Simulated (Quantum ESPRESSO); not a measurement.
# Angle-resolved view of the (001) face of hcp Ru (5-atom slab), part 3 of 4

How far below the vacuum do the levels of the (001) face of hcp Ru (5-atom slab) lie, and where along the normal do they sit?

From the literature, measured:
- Relaxation, delta d1, first interlayer relaxation from earlier SXRD study: -2.4 % (surface x-ray diffraction; Ru(0001) crystal, earlier work; Literature value cited from an earlier study; possible hydrogen adsorption effect debated). Quoted in “Determining the structure of Ru(0001) from low-energy electron diffraction of a single terrace”, 2006, arxiv:cond-mat/0601475.
- Core-level shift, Ru 3d5/2 SCLS, clean surface, first layer S1 against bulk, fit strategy (ii): -360 meV (high-resolution synchrotron XPS; clean single crystal in UHV, below 130 K; value depends slightly on fit strategy (-366 meV in strategy i)). “Surface Core Level Shifts of Clean and Oxygen Covered Ru(0001)”, 2001, arxiv:cond-mat/0102350.
- Core-level shift, Ru 3d5/2 first-layer atom S1 relative to bulk, clean surface: -371 meV (high-resolution XPS; clean single-crystal surface). “O- and H- induced surface core level shifts on Ru(0001): Prevalence of the additivity rule”, 2008, arxiv:0810.2977.

Quantum ESPRESSO 7.5; DFT, PBEsol, plane waves, ultrasoft GBRV pseudopotentials, scalar-relativistic.

So far, work function, upper face (eV): step 4 (planar potential and vacuum level) 5.08.

## Step 5: Bands by layer

The bands are solved at chosen points on the fixed potential, and their plane-wave coefficients give each state's share by layer.

Input file bands.in:

```
&control
  calculation = 'bands'
  prefix = 'pes'
  outdir = './tmp'
  pseudo_dir = './pp'
  verbosity = 'high'
/
&system
  ibrav = 0
  nat = 5
  ntyp = 1
  ecutwfc = 40.0
  ecutrho = 200.0
  occupations = 'smearing'
  nbnd = 48
  smearing = 'fd'
  degauss = 0.00367
/
&electrons
  conv_thr = 3e-08
  mixing_beta = 0.3
  electron_maxstep = 120
  mixing_mode = 'local-TF'
  diago_full_acc = .true.
/
ATOMIC_SPECIES
Ru 101.0700 ru_pbesol_v1.2.uspp.F.UPF
CELL_PARAMETERS angstrom
 2.706000040 0.000000000 0.000000000
 1.353000020 2.343463690 0.000000000
 0.000000000 0.000000000 22.561784090
ATOMIC_POSITIONS crystal
Ru 0.000000000 0.000000000 0.685064480
Ru 0.666666670 0.666666670 0.594529280
Ru 0.000000000 0.000000000 0.500000000
Ru 0.666666670 0.666666670 0.405470720
Ru 0.000000000 0.000000000 0.314935520
K_POINTS crystal
48
 -0.33333333 0.33333333 0.00000000 1
 -0.36666667 0.31666667 0.00000000 1
 -0.40000000 0.30000000 0.00000000 1
 -0.43333333 0.28333333 0.00000000 1
 -0.46666667 0.26666667 0.00000000 1
 0.50000000 0.25000000 0.00000000 1
 ! [... 40 more points ...]
 -0.36666667 0.26666667 0.00000000 1
 -0.35000000 0.30000000 0.00000000 1
```

The run is started by

```
$ OMP_NUM_THREADS=1 mpirun -n 4 pw.x -nk 4 -in bands.in > bands.out
```

Log:

```text
[banner, memory and clock lines left out]
Program PWSCF v.7.5 starts

          URL

     Atomic positions and unit cell read from directory:
     ./tmp/pes.save/

     Message from routine setup:
     using ibrav=0 with symmetry is DISCOURAGED, use correct ibrav instead

     G-vector sticks info

     bravais-lattice index     =            0
     lattice parameter (alat)  =       5.1136  a.u.
     unit-cell volume          =     965.5084 (a.u.)^3
     number of atoms/cell      =            5
     number of atomic types    =            1
     number of electrons       =        80.00
     number of Kohn-Sham states=           48
     kinetic-energy cutoff     =      40.0000  Ry
     charge density cutoff     =     200.0000  Ry
     Exchange-correlation= SLA  PW   PSX  PSC
                           (   1   4  10   8   0   0   0)

     celldm(1)=   5.113599  celldm(2)=   0.000000  celldm(3)=   0.000000
     celldm(4)=   0.000000  celldm(5)=   0.000000  celldm(6)=   0.000000

     crystal axes: (cart. coord. in units of alat)
               a(1) = (   1.000000   0.000000   0.000000 )
               a(2) = (   0.500000   0.866025   0.000000 )
               a(3) = (   0.000000   0.000000   8.337688 )

     reciprocal axes: (cart. coord. in units 2 pi/alat)
               b(1) = (  1.000000 -0.577351  0.000000 )
               b(2) = (  0.000000  1.154701  0.000000 )
               b(3) = (  0.000000  0.000000  0.119937 )

     PseudoPot. # 1 for Ru read from file:
     ./pp/ru_pbesol_v1.2.uspp.F.UPF
     Pseudo is Ultrasoft + core correction, Zval = 16.0
     Generated by new atomic code, or converted to UPF format
     Using radial grid of  967 points,  6 beta functions with:
                l(1) =   0
                l(2) =   0
                l(3) =   1
                l(4) =   1
                l(5) =   2
                l(6) =   2
     Q(r) pseudized with  8 coefficients,  rinner =    1.300   1.300   1.300
                                                       1.300   1.300

     atomic species   valence    mass     pseudopotential
     Ru               16.00   101.07000     Ru( 1.00)

     12 Sym. Ops. (no inversion) found

                                    s                        frac. trans.

      isym =  1     identity

 cryst.   s( 1) = (     1          0          0      )
                  (     0          1          0      )
                  (     0          0          1      )

 cart.    s( 1) = (  1.0000000  0.0000000  0.0000000 )
                  (  0.0000000  1.0000000  0.0000000 )
                  (  0.0000000  0.0000000  1.0000000 )

      isym =  2     180 deg rotation - cart. axis [0,1,0]

 cryst.   s( 2) = (    -1          0          0      )
                  (    -1          1          0      )
                  (     0          0         -1      )

 cart.    s( 2) = ( -1.0000000  0.0000000  0.0000000 )
                  (  0.0000000  1.0000000  0.0000000 )
                  (  0.0000000  0.0000000 -1.0000000 )

      isym =  3     120 deg rotation - cryst. axis [0,0,1]

 cryst.   s( 3) = (    -1          1          0      )
                  (    -1          0          0      )
                  (     0          0          1      )

 cart.    s( 3) = ( -0.5000000 -0.8660258  0.0000000 )
                  (  0.8660250 -0.5000000  0.0000000 )
                  (  0.0000000  0.0000000  1.0000000 )

      isym =  4     120 deg rotation - cryst. axis [0,0,-1]

 cryst.   s( 4) = (     0         -1          0      )
                  (     1         -1          0      )
                  (     0          0          1      )

 cart.    s( 4) = ( -0.5000000  0.8660258  0.0000000 )
                  ( -0.8660250 -0.5000000  0.0000000 )
                  (  0.0000000  0.0000000  1.0000000 )

      isym =  5     180 deg rotation - cryst. axis [1,-1,0]

 cryst.   s( 5) = (     1         -1          0      )
[...]
cart.    s( 5) = (  0.5000000 -0.8660258  0.0000000 )
[...]
isym =  6     180 deg rotation - cryst. axis [2,1,0]

 cryst.   s( 6) = (     0          1          0      )
[...]
cart.    s( 6) = (  0.5000000  0.8660258  0.0000000 )
[...]
isym =  7     inv. 180 deg rotation - cart. axis [0,0,1]

 cryst.   s( 7) = (     1          0          0      )
[...]
cart.    s( 7) = (  1.0000000  0.0000000  0.0000000 )
[...]
isym =  8     inv. 180 deg rotation - cart. axis [1,0,0]

 cryst.   s( 8) = (    -1          0          0      )
[...]
cart.    s( 8) = ( -1.0000000  0.0000000  0.0000000 )
[...]
isym =  9     inv.  60 deg rotation - cryst. axis [0,0,1]

 cryst.   s( 9) = (     0         -1          0      )
[...]
cart.    s( 9) = ( -0.5000000  0.8660258  0.0000000 )
[...]
isym = 10     inv.  60 deg rotation - cryst. axis [0,0,-1]

 cryst.   s(10) = (    -1          1          0      )
[...]
cart.    s(10) = ( -0.5000000 -0.8660258  0.0000000 )
[...]
isym = 11     inv. 180 deg rotation - cryst. axis [0,1,0]

 cryst.   s(11) = (     0          1          0      )
                  (     1          0          0      )
                  (     0          0          1      )

 cart.    s(11) = (  0.5000000  0.8660258  0.0000000 )
                  (  0.8660250 -0.5000000  0.0000000 )
                  (  0.0000000  0.0000000  1.0000000 )

      isym = 12     inv. 180 deg rotation - cryst. axis [1,1,0]

 cryst.   s(12) = (     1         -1          0      )
                  (     0         -1          0      )
                  (     0          0          1      )

 cart.    s(12) = (  0.5000000 -0.8660258  0.0000000 )
                  ( -0.8660250 -0.5000000  0.0000000 )
                  (  0.0000000  0.0000000  1.0000000 )

   Cartesian axes

     site n.     atom                  positions (alat units)
         1        Ru     tau(   1) = (   0.0000000   0.0000000   5.7118539  )
         2        Ru     tau(   2) = (   1.0000000   0.5773500   4.9569996  )
         3        Ru     tau(   3) = (   0.0000000   0.0000000   4.1688440  )
         4        Ru     tau(   4) = (   1.0000000   0.5773500   3.3806884  )
         5        Ru     tau(   5) = (   0.0000000   0.0000000   2.6258341  )

   Crystallographic axes

     site n.     atom                  positions (cryst. coord.)
         1        Ru     tau(   1) = (  0.0000000  0.0000000  0.6850645  )
         2        Ru     tau(   2) = (  0.6666667  0.6666667  0.5945293  )
         3        Ru     tau(   3) = (  0.0000000  0.0000000  0.5000000  )
[...]
Dense  grid:    46235 G-vectors     FFT dimensions: (  24,  24, 192)

     Smooth grid:    33081 G-vectors     FFT dimensions: (  24,  24, 180)

     Dynamical RAM for                 wfc:       3.02 MB

     Dynamical RAM for     wfc (w. buffer):       3.02 MB

     Dynamical RAM for           str. fact:       0.71 MB

     Dynamical RAM for           local pot:       0.00 MB

     Dynamical RAM for          nlocal pot:       5.66 MB

     Dynamical RAM for                qrad:       1.14 MB

     Dynamical RAM for          rho,v,vnew:       4.65 MB

     Dynamical RAM for           G-vectors:       2.90 MB

     Dynamical RAM for          h,s,v(r/c):       0.42 MB

     Dynamical RAM for          <psi|beta>:       0.07 MB

     Dynamical RAM for                 psi:       6.04 MB

     Dynamical RAM for                hpsi:       6.04 MB

     Dynamical RAM for                spsi:       6.04 MB

     Dynamical RAM for      wfcinit/wfcrot:       6.10 MB

     Dynamical RAM for           addusdens:      34.21 MB

     The potential is recalculated from file :
     ./tmp/pes.save/charge-density

     negative rho (up, down):  3.813E-01 0.000E+00
     Starting wfcs are   65 randomized atomic wfcs

     Band Structure Calculation
     Davidson diagonalization with overlap

     Computing kpt #:     1  of    12 on this pool

     Computing kpt #:     2  of    12 on this pool

     Computing kpt #:     3  of    12 on this pool

     Computing kpt #:     4  of    12 on this pool

     Computing kpt #:     5  of    12 on this pool

     Computing kpt #:     6  of    12 on this pool

     Computing kpt #:     7  of    12 on this pool

     Computing kpt #:     8  of    12 on this pool

     Computing kpt #:     9  of    12 on this pool

     Computing kpt #:    10  of    12 on this pool

     Computing kpt #:    11  of    12 on this pool

     Computing kpt #:    12  of    12 on this pool

     ethr =  3.75E-11,  avg # of iterations = 28.2

     End of band structure calculation

          k =-0.3333 0.5774 0.0000 (  4119 PWs)   bands (ev):

   -64.4538 -64.4537 -64.2667 -63.9981 -63.9981 -34.8611 -34.7998 -34.7696
   -34.7596 -34.7107 -34.6364 -34.4347 -34.3690 -34.2379 -34.1754 -34.1711
   -34.0839 -34.0431 -33.9833 -33.9598   3.0338   3.6660   3.8588   3.8810
     4.0546   4.4440   4.5279   4.5531   4.6661   5.6126   5.8848   5.9277
     6.3865   6.3945   6.4284   6.4294   7.4105   7.5249   8.5092   9.2835
     9.3061   9.6201   9.6780   9.7795   9.8505  15.9454  15.9644  15.9839

          k =-0.3667 0.5774 0.0000 (  4119 PWs)   bands (ev):

   -64.4544 -64.4542 -64.2671 -63.9985 -63.9985 -34.8688 -34.8041 -34.7956
   -34.7282 -34.6996 -34.6382 -34.4325 -34.3677 -34.2390 -34.1774 -34.1677
   -34.0750 -34.0416 -33.9814 -33.9602   3.0331   3.5811   3.8326   3.9355
     4.0717   4.3934   4.4282   4.5733   4.7703   5.6130   5.8672   5.8687
     6.3464   6.3501   6.5231   6.5424   7.3876   7.5132   8.5063   9.2707
     9.2815   9.6224   9.6350   9.8877   9.8957  15.2590  16.0024  16.1680

          k =-0.4000 0.5774 0.0000 (  4121 PWs)   bands (ev):

   -64.4564 -64.4559 -64.2682 -63.9999 -63.9999 -34.8838 -34.8190 -34.8119
   -34.6913 -34.6787 -34.6384 -34.4280 -34.3606 -34.2451 -34.1751 -34.1595
   -34.0541 -34.0370 -33.9755 -33.9615   3.0380   3.4623   3.7661   3.9232
     4.1665   4.2827   4.3365   4.6210   4.8660   5.6012   5.7567   5.8477
[...]
k =-0.4333 0.5774 0.0000 (  4139 PWs)   bands (ev):

[...]
k =-0.4667 0.5774 0.0000 (  4137 PWs)   bands (ev):

[...]
k = 0.5000 0.0000 0.0000 (  4141 PWs)   bands (ev):

[...]
k = 0.4667-0.0000 0.0000 (  4145 PWs)   bands (ev):

[...]
k = 0.4333 0.0000 0.0000 (  4135 PWs)   bands (ev):

[...]
k = 0.4000 0.0000 0.0000 (  4129 PWs)   bands (ev):

[...]
k = 0.3667-0.0000 0.0000 (  4123 PWs)   bands (ev):

[...]
k = 0.3333 0.0000 0.0000 (  4125 PWs)   bands (ev):

[...]
k = 0.3000-0.0000 0.0000 (  4107 PWs)   bands (ev):

[...]
k = 0.2667-0.0000 0.0000 (  4107 PWs)   bands (ev):

[...]
k = 0.2333 0.0000 0.0000 (  4111 PWs)   bands (ev):

[...]
k = 0.2000 0.0000 0.0000 (  4069 PWs)   bands (ev):

[...]
k = 0.1667-0.0000 0.0000 (  4075 PWs)   bands (ev):

[...]
k = 0.1333 0.0000 0.0000 (  4061 PWs)   bands (ev):

[...]
k = 0.1000 0.0000 0.0000 (  4091 PWs)   bands (ev):

[...]
k = 0.0667-0.0000 0.0000 (  4087 PWs)   bands (ev):

[...]
k = 0.0333 0.0000 0.0000 (  4095 PWs)   bands (ev):

[...]
k = 0.0000 0.0000 0.0000 (  4093 PWs)   bands (ev):

[...]
k = 0.0278-0.0160 0.0000 (  4095 PWs)   bands (ev):

[...]
k = 0.0556-0.0321 0.0000 (  4095 PWs)   bands (ev):

[...]
k = 0.0833-0.0481 0.0000 (  4085 PWs)   bands (ev):

[...]
k = 0.1111-0.0642 0.0000 (  4059 PWs)   bands (ev):

[...]
k = 0.1389-0.0802 0.0000 (  4071 PWs)   bands (ev):

[...]
k = 0.1667-0.0962 0.0000 (  4075 PWs)   bands (ev):

[...]
k = 0.1944-0.1123 0.0000 (  4077 PWs)   bands (ev):

[...]
k = 0.2222-0.1283 0.0000 (  4105 PWs)   bands (ev):

[...]
k = 0.2500-0.1443 0.0000 (  4133 PWs)   bands (ev):

[...]
k = 0.2778-0.1604 0.0000 (  4123 PWs)   bands (ev):

[...]
k = 0.3056-0.1764 0.0000 (  4139 PWs)   bands (ev):

[...]
k = 0.3333-0.1925 0.0000 (  4147 PWs)   bands (ev):

[...]
k = 0.3611-0.2085 0.0000 (  4143 PWs)   bands (ev):

[...]
k = 0.3889-0.2245 0.0000 (  4147 PWs)   bands (ev):

[...]
k = 0.4167-0.2406 0.0000 (  4143 PWs)   bands (ev):

[...]
k = 0.4444-0.2566 0.0000 (  4145 PWs)   bands (ev):

[...]
k = 0.4722-0.2726 0.0000 (  4138 PWs)   bands (ev):

[...]
k = 0.5000-0.2887 0.0000 (  4142 PWs)   bands (ev):

[...]
k =-0.4833 0.3175 0.0000 (  4132 PWs)   bands (ev):

[...]
k =-0.4667 0.3464 0.0000 (  4142 PWs)   bands (ev):

[...]
k =-0.4500 0.3753 0.0000 (  4132 PWs)   bands (ev):

[...]
k =-0.4333 0.4041 0.0000 (  4136 PWs)   bands (ev):

[...]
k =-0.4167 0.4330 0.0000 (  4133 PWs)   bands (ev):

[...]
k =-0.4000 0.4619 0.0000 (  4149 PWs)   bands (ev):

[...]
k =-0.3833 0.4907 0.0000 (  4123 PWs)   bands (ev):

[...]
k =-0.3667 0.5196 0.0000 (  4117 PWs)   bands (ev):

[...]
6.3086   6.3480   6.7576   6.8435   7.3574   7.5525   8.5359   9.2975
     9.3055   9.6164   9.6678   9.9596   9.9874  14.9602  15.6345  15.6876

          k =-0.3500 0.5485 0.0000 (  4117 PWs)   bands (ev):

   -64.4543 -64.4542 -64.2670 -63.9985 -63.9985 -34.8703 -34.8116 -34.7896
   -34.7278 -34.6980 -34.6388 -34.4328 -34.3677 -34.2386 -34.1787 -34.1679
   -34.0743 -34.0409 -33.9817 -33.9603   3.0292   3.5616   3.8315   3.9718
     4.0425   4.3724   4.4118   4.5854   4.7923   5.6234   5.8488   5.8543
     6.3345   6.3358   6.5467   6.5859   7.3928   7.5253   8.5124   9.2849
     9.2966   9.6333   9.6334   9.8669   9.8850  15.4596  15.7845  16.2507

     XML data file, pseudopotentials, collected wavefunctions

                                        0.00s GPU  (     345 calls)
```

It took 26 s on 4 MPI ranks of Intel Xeon Platinum 8375C at 2.90GHz (Ice Lake), shared host; 1.7 min of CPU time.

A(k,E), total over k along the path and E. Zero: Fermi level.

Ten even steps from '_' (0.1 eV⁻¹) to '@' (9.1 eV⁻¹), each cell a mean:
```
**==----====::..::::--::--::--::::::----++**==--==++++==++**
====::....--==--....::======::....::::==**======--::--====++
..::--::....------::::------::::--::--**====::..--::::......
::::::----------::--==------==::::--++==--..______::....::::
______....::--==--------::::------====::::........::::______
::....____..::--++==----------======::--::::====--::----::::
::----::::::--====++====--====++==--==--::--::::----::==--::
..::======--====**++==------==++##**++----::......::::::--..
**++++****==--==++######%%########**++++==::::::....::--==**
==--::--==++----++##@@@@@@@@@@##++======--::::::----::----==
--====----==++++====**%%%%%%**==----::....::::::::::::--==--
....::--====--::--====::..::==++--::..............::::::::..
------::::::--==++--..________::========--::::::::--====----
++++++==========..______________..::::::----::::::--::--++++
++++==========--::______________..::::::::::::::::..::==++++
------==++++==----::__________..----------------------==----
::::--------::::::::::..__..::--::::------::::::::::----::::
____________....::::::------::::::::::--==--------====....__
______________........::::::............::--==++==::________
________________..__..........__..__________________________
__________________..____..____..____________________________
____________________....__....______________________________
```
Columns: k along the path (Å⁻¹) from 0 to 3.66; rows upwards: E (eV) from -7.7 to 1.29.

(Part 3 of 4 ends here.)

[Logs are printed without paths, hosts, clocks, repeated set-up lines and the standing remarks that a program may print on its own settings, such as how far it seeks lower states.]

[Hosts, paths, dates, database ids (printed as entryN), source tags and the programs' standing remarks are cut or masked in the printed files.]

[Maps of the electrostatic potential energy from the unnamed code leave out the sawtooth potential of an applied field or a dipole correction, so their vacuum need not be flat; work functions include it.]
